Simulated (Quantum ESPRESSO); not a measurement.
# GeS: valence-band photoemission, part 11 of 13

What would valence photoemission of GeS look like, and what sets its shape?

From the literature, measured:
- Band energy, separation of the valence valley along Gamma-Y from the VBM (magnitude, approximate): 0.5 eV (ARPES, 27 eV photons; freshly cleaved single crystal; 93 K; read off the ARPES map at a single photon energy (27 eV); out-of-plane dispersion shifts the bands). “Unraveling electronic structure of GeS through ARPES and its correlation with anisotropic optical and transport behavior”, 2024, arxiv:2405.14817.

Quantum ESPRESSO 7.5; DFT, PBE, plane waves, ultrasoft GBRV pseudopotentials, scalar-relativistic (the session's first sound run).

So far, gap on the k-mesh (eV): step 2 (the base run: self-consistent run) 1.13; step 6 (with spin–orbit coupling: self-consistent run) 1.12; step 8 (a coarser DOS mesh: self-consistent run) 1.13.

**12. Other settings: self-consistent run: mixing_beta = 0.2 and mixing_mode = "local-TF"**

This step: DFT, PBE, plane waves, ultrasoft GBRV pseudopotentials, scalar-relativistic; changed: mixing_beta = 0.2, mixing_mode = "local-TF" (Quantum ESPRESSO 7.5).

Some settings are changed to see whether the read-outs move.

The input, scf.in:

```
&control
  calculation = 'scf'
  prefix = 'pes'
  outdir = './tmp'
  pseudo_dir = './pp'
  tprnfor = .true.
  tstress = .true.
/
&system
  ibrav = 0
  nat = 8
  ntyp = 2
  ecutwfc = 40.0
  ecutrho = 200.0
  occupations = 'smearing'
  nbnd = 60
  smearing = 'fd'
  degauss = 0.00147
/
&electrons
  conv_thr = 4.8e-08
  mixing_beta = 0.2
  electron_maxstep = 120
  mixing_mode = 'local-TF'
  mixing_ndim = 4
/
ATOMIC_SPECIES
Ge 72.6300 ge_pbe_v1.4.uspp.F.UPF
S 32.0600 s_pbe_v1.4.uspp.F.UPF
CELL_PARAMETERS angstrom
 10.481000000 0.000000000 0.000000000
 0.000000000 3.646000000 0.000000000
 0.000000000 0.000000000 4.299000000
ATOMIC_POSITIONS crystal
Ge 0.877900000 0.750000000 0.872300000
Ge 0.622100000 0.250000000 0.372300000
Ge 0.377900000 0.750000000 0.627700000
Ge 0.122100000 0.250000000 0.127700000
S 0.150500000 0.750000000 0.497700000
S 0.349500000 0.250000000 0.997700000
S 0.650500000 0.750000000 0.002300000
S 0.849500000 0.250000000 0.502300000
K_POINTS automatic
4 6 6 0 0 0
```

Started as:

```bash
$ OMP_NUM_THREADS=1 mpirun -n 4 pw.x -nk 4 -in scf.in > scf.out
```

The program printed:

```text
[banner, memory and clock lines left out]
Program PWSCF v.7.5 starts

          URL

     Message from routine setup:
     using ibrav=0 with symmetry is DISCOURAGED, use correct ibrav instead

     G-vector sticks info

     bravais-lattice index     =            0
     lattice parameter (alat)  =      19.8062  a.u.
     unit-cell volume          =    1108.6218 (a.u.)^3
     number of atoms/cell      =            8
     number of atomic types    =            2
     number of electrons       =        80.00
     number of Kohn-Sham states=           60
     kinetic-energy cutoff     =      40.0000  Ry
     charge density cutoff     =     200.0000  Ry
     scf convergence threshold =      4.8E-08
     mixing beta               =       0.2000
     number of iterations used =            4  local-TF  mixing
     Exchange-correlation=  SLA  PW   PBX  PBC
                           (   1   4   3   4   0   0   0)

     celldm(1)=  19.806220  celldm(2)=   0.000000  celldm(3)=   0.000000
     celldm(4)=   0.000000  celldm(5)=   0.000000  celldm(6)=   0.000000

     crystal axes: (cart. coord. in units of alat)
               a(1) = (   1.000000   0.000000   0.000000 )
               a(2) = (   0.000000   0.347868   0.000000 )
               a(3) = (   0.000000   0.000000   0.410171 )

     reciprocal axes: (cart. coord. in units 2 pi/alat)
               b(1) = (  1.000000  0.000000  0.000000 )
               b(2) = (  0.000000  2.874657  0.000000 )
               b(3) = (  0.000000  0.000000  2.438009 )

     PseudoPot. # 1 for Ge read from file:
     ./pp/ge_pbe_v1.4.uspp.F.UPF
     Pseudo is Ultrasoft + core correction, Zval = 14.0
     Generated by new atomic code, or converted to UPF format
     Using radial grid of  873 points,  6 beta functions with:
                l(1) =   0
                l(2) =   0
                l(3) =   1
                l(4) =   1
                l(5) =   2
                l(6) =   2
     Q(r) pseudized with  8 coefficients,  rinner =    1.400   1.400   1.400
                                                       1.400   1.400

     PseudoPot. # 2 for S  read from file:
     ./pp/s_pbe_v1.4.uspp.F.UPF
     Pseudo is Ultrasoft + core correction, Zval =  6.0
     Generated by new atomic code, or converted to UPF format
     Using radial grid of  907 points,  6 beta functions with:
                l(1) =   0
                l(2) =   0
                l(3) =   1
                l(4) =   1
                l(5) =   2
                l(6) =   2
     Q(r) pseudized with  8 coefficients,  rinner =    1.300   1.300   1.300
                                                       1.300   1.300

     atomic species   valence    mass     pseudopotential
     Ge               14.00    72.63000     Ge( 1.00)
     S                 6.00    32.06000     S ( 1.00)

      8 Sym. Ops., with inversion, found ( 6 have fractional translation)

   Cartesian axes

     site n.     atom                  positions (alat units)
         1        Ge     tau(   1) = (   0.8779000   0.2609007   0.3577920  )
         2        Ge     tau(   2) = (   0.6221000   0.0869669   0.1527066  )
         3        Ge     tau(   3) = (   0.3779000   0.2609007   0.2574642  )
         4        Ge     tau(   4) = (   0.1221000   0.0869669   0.0523788  )
         5        S      tau(   5) = (   0.1505000   0.2609007   0.2041420  )
         6        S      tau(   6) = (   0.3495000   0.0869669   0.4092274  )
         7        S      tau(   7) = (   0.6505000   0.2609007   0.0009434  )
         8        S      tau(   8) = (   0.8495000   0.0869669   0.2060288  )

     number of k points=    48  Fermi-Dirac smearing, width (Ry)=  0.0015
                       cart. coord. in units 2pi/alat
        k(    1) = (   0.0000000   0.0000000   0.0000000), wk =   0.0138889
        k(    2) = (   0.0000000   0.0000000   0.4063348), wk =   0.0277778
        k(    3) = (   0.0000000   0.0000000   0.8126696), wk =   0.0277778
        k(    4) = (   0.0000000   0.0000000  -1.2190044), wk =   0.0138889
        k(    5) = (   0.0000000   0.4791095   0.0000000), wk =   0.0277778
        k(    6) = (   0.0000000   0.4791095   0.4063348), wk =   0.0555556
        k(    7) = (   0.0000000   0.4791095   0.8126696), wk =   0.0555556
        k(    8) = (   0.0000000   0.4791095  -1.2190044), wk =   0.0277778
        k(    9) = (   0.0000000   0.9582191   0.0000000), wk =   0.0277778
        k(   10) = (   0.0000000   0.9582191   0.4063348), wk =   0.0555556
        k(   11) = (   0.0000000   0.9582191   0.8126696), wk =   0.0555556
        k(   12) = (   0.0000000   0.9582191  -1.2190044), wk =   0.0277778
        k(   13) = (   0.0000000  -1.4373286   0.0000000), wk =   0.0138889
        k(   14) = (   0.0000000  -1.4373286   0.4063348), wk =   0.0277778
        k(   15) = (   0.0000000  -1.4373286   0.8126696), wk =   0.0277778
        k(   16) = (   0.0000000  -1.4373286  -1.2190044), wk =   0.0138889
[...]
k(   41) = (  -0.5000000   0.9582191   0.0000000), wk =   0.0277778
        k(   42) = (  -0.5000000   0.9582191   0.4063348), wk =   0.0555556
        k(   43) = (  -0.5000000   0.9582191   0.8126696), wk =   0.0555556
        k(   44) = (  -0.5000000   0.9582191  -1.2190044), wk =   0.0277778
        k(   45) = (  -0.5000000  -1.4373286   0.0000000), wk =   0.0138889
        k(   46) = (  -0.5000000  -1.4373286   0.4063348), wk =   0.0277778
        k(   47) = (  -0.5000000  -1.4373286   0.8126696), wk =   0.0277778
        k(   48) = (  -0.5000000  -1.4373286  -1.2190044), wk =   0.0138889

     Dense  grid:    52951 G-vectors     FFT dimensions: (  90,  32,  40)

     Smooth grid:    37905 G-vectors     FFT dimensions: (  80,  30,  36)

     Check: negative core charge=   -0.000001

     Initial potential from superposition of free atoms

     starting charge      79.9964, renormalised to      80.0000
     Starting wfcs are   52 randomized atomic wfcs +    8 random wfcs

     per-process dynamical memory:    97.0 Mb

     Self-consistent Calculation

     iteration #  1     ecut=    40.00 Ry     beta= 0.20
     Davidson diagonalization with overlap
     ethr =  1.00E-02,  avg # of iterations =  5.9

     Threshold (ethr) on eigenvalues was too large:
     Diagonalizing with lowered threshold

     Davidson diagonalization with overlap
     ethr =  2.72E-04,  avg # of iterations =  2.7

     total energy              =    -951.18005728 Ry
     estimated scf accuracy    <       0.21510523 Ry

     iteration #  2     ecut=    40.00 Ry     beta= 0.20
     Davidson diagonalization with overlap
[...]
-16.8567 -16.8560 -16.8533 -16.8508 -16.8502 -16.8498 -16.8357 -16.8332
   -16.8323 -16.8321 -16.8287 -16.8281  -6.9802  -6.6051  -5.5207  -4.9479
    -0.9595  -0.0277   1.1277   1.7279   2.4057   3.8249   4.1502   4.4696
     4.5163   4.5859   5.3165   5.8027   5.9231   6.1977   7.0936   7.3953
     8.7709   9.8867  10.3046  10.3709  10.4806  10.9301  11.4317  11.9030
    12.3154  13.0246  13.4368  13.6771  14.7902  14.8435  15.3476  15.6278
    15.7037  16.0767  17.1106  17.2309

          k = 0.0000 0.0000 0.8127 (  4710 PWs)   bands (ev):

   -16.8925 -16.8887 -16.8882 -16.8851 -16.8830 -16.8819 -16.8805 -16.8793
   -16.8544 -16.8534 -16.8526 -16.8512 -16.8506 -16.8501 -16.8349 -16.8328
[...]
16.0681  16.2275  17.3148  17.6537

          k = 0.0000 0.0000-1.2190 (  4716 PWs)   bands (ev):

[...]
16.8432  16.8432  16.9538  16.9538

          k = 0.0000 0.4791 0.0000 (  4752 PWs)   bands (ev):

[...]
14.9998  16.4420  17.0601  17.2328

          k = 0.0000 0.4791 0.4063 (  4728 PWs)   bands (ev):

[...]
15.5581  16.8148  16.8295  17.0414

          k = 0.0000 0.4791 0.8127 (  4739 PWs)   bands (ev):

[...]
16.2919  16.7220  16.8135  17.7460

          k = 0.0000 0.4791-1.2190 (  4700 PWs)   bands (ev):

[...]
17.0265  17.0265  17.3824  17.3824

          k = 0.0000 0.9582 0.0000 (  4734 PWs)   bands (ev):

[...]
16.5697  16.8811  16.9954  17.1757

          k = 0.0000 0.9582 0.4063 (  4741 PWs)   bands (ev):

[...]
16.1376  16.4779  17.3123  17.5263

          k = 0.0000 0.9582 0.8127 (  4742 PWs)   bands (ev):

[...]
17.0726  17.3159  17.5617  17.6371

          k = 0.0000 0.9582-1.2190 (  4754 PWs)   bands (ev):

[...]
17.7439  17.7439  18.2433  18.2433

          k = 0.0000-1.4373 0.0000 (  4746 PWs)   bands (ev):

[...]
17.5522  17.5522  18.2880  18.2880

          k = 0.0000-1.4373 0.4063 (  4736 PWs)   bands (ev):

[...]
17.4602  17.4602  18.3779  18.3779

          k = 0.0000-1.4373 0.8127 (  4758 PWs)   bands (ev):

[...]
17.5502  17.5502  18.6898  18.6898

          k = 0.0000-1.4373-1.2190 (  4764 PWs)   bands (ev):

[...]
17.2229  17.2229  17.7832  17.7832

          k = 0.2500 0.0000 0.0000 (  4722 PWs)   bands (ev):

[...]
k = 0.2500 0.0000 0.4063 (  4704 PWs)   bands (ev):

[...]
k = 0.2500 0.0000 0.8127 (  4718 PWs)   bands (ev):

[...]
k = 0.2500 0.0000-1.2190 (  4740 PWs)   bands (ev):

[...]
k = 0.2500 0.4791 0.0000 (  4740 PWs)   bands (ev):

[...]
k = 0.2500 0.4791 0.4063 (  4729 PWs)   bands (ev):

[...]
k = 0.2500 0.4791 0.8127 (  4731 PWs)   bands (ev):

[...]
k = 0.2500 0.4791-1.2190 (  4724 PWs)   bands (ev):

[...]
k = 0.2500 0.9582 0.0000 (  4745 PWs)   bands (ev):

[...]
k = 0.2500 0.9582 0.4063 (  4739 PWs)   bands (ev):

[...]
k = 0.2500 0.9582 0.8127 (  4741 PWs)   bands (ev):

[...]
k = 0.2500 0.9582-1.2190 (  4750 PWs)   bands (ev):

[...]
k = 0.2500-1.4373 0.0000 (  4724 PWs)   bands (ev):

[...]
k = 0.2500-1.4373 0.4063 (  4752 PWs)   bands (ev):

[...]
k = 0.2500-1.4373 0.8127 (  4752 PWs)   bands (ev):

[...]
k = 0.2500-1.4373-1.2190 (  4760 PWs)   bands (ev):

[...]
k =-0.5000 0.0000 0.0000 (  4744 PWs)   bands (ev):

[...]
k =-0.5000 0.0000 0.4063 (  4712 PWs)   bands (ev):

[...]
k =-0.5000 0.0000 0.8127 (  4730 PWs)   bands (ev):

[...]
k =-0.5000 0.0000-1.2190 (  4724 PWs)   bands (ev):

[...]
k =-0.5000 0.4791 0.0000 (  4722 PWs)   bands (ev):

[...]
k =-0.5000 0.4791 0.4063 (  4730 PWs)   bands (ev):

[...]
k =-0.5000 0.4791 0.8127 (  4746 PWs)   bands (ev):

[...]
k =-0.5000 0.4791-1.2190 (  4740 PWs)   bands (ev):

[...]
k =-0.5000 0.9582 0.0000 (  4764 PWs)   bands (ev):

[...]
16.6547  16.6547  17.5412  17.5412

          k =-0.5000 0.9582 0.4063 (  4746 PWs)   bands (ev):

[...]
16.6104  16.6104  16.9877  16.9877

          k =-0.5000 0.9582 0.8127 (  4742 PWs)   bands (ev):

[...]
16.8081  16.8081  17.4728  17.4728

          k =-0.5000 0.9582-1.2190 (  4740 PWs)   bands (ev):

[...]
17.0109  17.0109  18.0048  18.0048

          k =-0.5000-1.4373 0.0000 (  4708 PWs)   bands (ev):

[...]
17.6567  17.6567  17.6567  17.6567

          k =-0.5000-1.4373 0.4063 (  4732 PWs)   bands (ev):

[...]
18.1972  18.1972  18.1972  18.1972

          k =-0.5000-1.4373 0.8127 (  4748 PWs)   bands (ev):

[...]
13.5366  13.5366  13.5366  13.5366  15.4849  15.4849  15.4849  15.4849
    17.4794  17.4794  17.4794  17.4794

          k =-0.5000-1.4373-1.2190 (  4784 PWs)   bands (ev):

   -16.8919 -16.8919 -16.8919 -16.8919 -16.8754 -16.8754 -16.8754 -16.8754
   -16.8553 -16.8553 -16.8553 -16.8553 -16.8451 -16.8451 -16.8451 -16.8451
   -16.8248 -16.8248 -16.8248 -16.8248  -5.0862  -5.0862  -5.0862  -5.0862
    -0.5178  -0.5178  -0.5178  -0.5178   2.7465   2.7465   2.7465   2.7465
     3.3416   3.3416   3.3416   3.3416   6.0697   6.0697   6.0697   6.0697
    10.3469  10.3469  10.3469  10.3469  12.3816  12.3816  12.3816  12.3816
    14.5940  14.5940  14.5940  14.5940  15.3966  15.3966  15.3966  15.3966
    17.1093  17.1093  17.1093  17.1093

     the Fermi energy is     8.2069 ev

!    total energy              =    -951.14652158 Ry
     estimated scf accuracy    <       0.00000002 Ry
     smearing contrib. (-TS)   =      -0.00000000 Ry
     internal energy E=F+TS    =    -951.14652158 Ry

     The total energy is F=E-TS. E is the sum of the following terms:
     one-electron contribution =    -548.74657159 Ry
     hartree contribution      =     338.44785153 Ry
     xc contribution           =    -266.77592005 Ry
     ewald contribution        =    -474.07188147 Ry

     convergence has been achieved in  10 iterations

     Forces acting on atoms (cartesian axes, Ry/au):

     atom    1 type  1   force =     0.00377353    0.00000000    0.00420424
     atom    2 type  1   force =    -0.00377353   -0.00000000    0.00420424
     atom    3 type  1   force =     0.00377353    0.00000000   -0.00420424
     atom    4 type  1   force =    -0.00377353   -0.00000000   -0.00420424
     atom    5 type  2   force =    -0.00230417    0.00000000    0.00461106
     atom    6 type  2   force =     0.00230417    0.00000000    0.00461106
     atom    7 type  2   force =    -0.00230417    0.00000000   -0.00461106
     atom    8 type  2   force =     0.00230417    0.00000000   -0.00461106

     Total force =     0.015295     Total SCF correction =     0.001168

     Computing stress (Cartesian axis) and pressure

          total   stress  (Ry/bohr**3)                   (kbar)     P=       24.07
   0.00014933   0.00000000   0.00000000           21.97        0.00        0.00
   0.00000000   0.00017667   0.00000000            0.00       25.99        0.00
   0.00000000   0.00000000   0.00016479            0.00        0.00       24.24

     XML data file, charge density, pseudopotentials, collected wavefunctions

                                        0.00s GPU  (     587 calls)
```

Wall time 86 s (4 MPI ranks of Arm Neoverse V1, shared host); 5.7 min of CPU time.

Numbers from this step:

```yaml
free_energy: -12941.0077 eV
fermi_energy: 8.207 eV
pressure: 2.407 GPa
```

Against step 2 (now other mixing), the free energy stays within 0.05 meV an atom, the gap on the k-mesh stays at 1.13 eV and the pressure goes from 2.36 GPa to 2.41 GPa. The two runs end at the same energy.

(Continued in part 12 of 13.)

[Logs are printed without paths, hosts, clocks, repeated set-up lines and the standing remarks that a program may print on its own settings, such as how far it seeks lower states.]

[Hosts, paths, dates, database ids (printed as entryN), source tags and the programs' standing remarks are cut or masked in the printed files.]

[Maps of the electrostatic potential energy from the unnamed code leave out the sawtooth potential of an applied field or a dipole correction, so their vacuum need not be flat; work functions include it.]

[Peak lists hold at most the 14 tallest peaks of each spectrum; further lines can be left out.]
